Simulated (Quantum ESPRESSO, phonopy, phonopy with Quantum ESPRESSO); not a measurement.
# Calculated records

## Grüneisen parameters and expansion of SiC (F-43m)

Symmetry: F-43m, No. 216, cubic system. The conventional cell has a = 4.329 Å, b = 4.329 Å, c = 4.329 Å, α = 90.00°, β = 90.00°, γ = 90.00°. Nearest to Si lie 4 C at 1.87 Å. Nearest to C lie 4 Si at 1.87 Å. Farther neighbours are not listed.

```
method                                 : DFT LDA, scalar-relativistic, plane waves, GBRV ultrasoft pseudopotentials
program                                : Quantum ESPRESSO 7.5, phonopy with Quantum ESPRESSO 4.10.0 / 7.5 and phonopy 4.10.0
settings of one run                    : cutoff 45 Ry, 9×9×9 k-mesh, fixed occupations, 3×3×3 supercell, supercell k mesh 3×3×3, displacement 0.02 Å
notes                                  : The printed pressures lie 0.11 GPa below −dE/dV of the same runs on average, in a series that spans 18 GPa: energy and stress disagree, as they do when the basis is incomplete, so the pressures are not converged. The supercell is 7.6 Å across at its narrowest and was not tested against a larger one: only its own wavevectors are exact, and acoustic branches between them, with the entropy at low temperature, can be off.
volume expansion coefficient at 300 K  : 6.84 1e-6/K
isothermal bulk modulus at 300 K       : 223.3 GPa
C_P at 300 K                           : 13.56 J/mol-atom/K
Grüneisen parameter at 300 K           : 0.694
mean mode Grüneisen parameter at 300 K : 0.679
```

Near room temperature SiC expands by 6.84 × 10⁻⁶/K in volume by LDA, with C_P = 13.6 J/(mol K) per mole of atoms and B_T = 223 GPa. C_P at room temperature is 54 % of the classical 3R an atom, so the stiffest modes are still partly frozen out.

Wall times in the study that this comes from, which may hold more runs than are used here (LDA, SiC, cutoff 45 Ry), on shared hosts:

| program | run | atoms | k-mesh | supercell | hardware | runs | wall time |
| --- | --- | --- | --- | --- | --- | --- | --- |
| Quantum ESPRESSO's pw.x | SCF | 2 | 8×8×8 | – | 8 MPI ranks of Arm Neoverse V2 | 7 | 1.2 to 1.4 s each |
| Quantum ESPRESSO's pw.x | cell relaxation | 2 | 6×6×6 | – | 8 MPI ranks of Arm Neoverse V2 | 1 | 2.3 s |
| Quantum ESPRESSO's ph.x | phonons by linear response | 2 | 8×8×8 | – | 8 MPI ranks of Arm Neoverse V2 | 6 | 7.2 to 7.7 s each |
| Quantum ESPRESSO's pw.x | SCF | 54 in the unit cell | 3×3×3 | 3×3×3 | 4 MPI ranks of Arm Neoverse V2 | 7 | 8.3 to 9.3 min each |

Each time is that of one step. Some steps read the files of earlier runs, which need not all be listed here.

[Logs are printed without paths, hosts, clocks, repeated set-up lines and the standing remarks that a program may print on its own settings, such as how far it seeks lower states.]

[Hosts, paths, dates, database ids (printed as entryN), source tags and the programs' standing remarks are cut or masked in the printed files.]

[A step with changed settings may run another functional than the one named; its input shows which.]
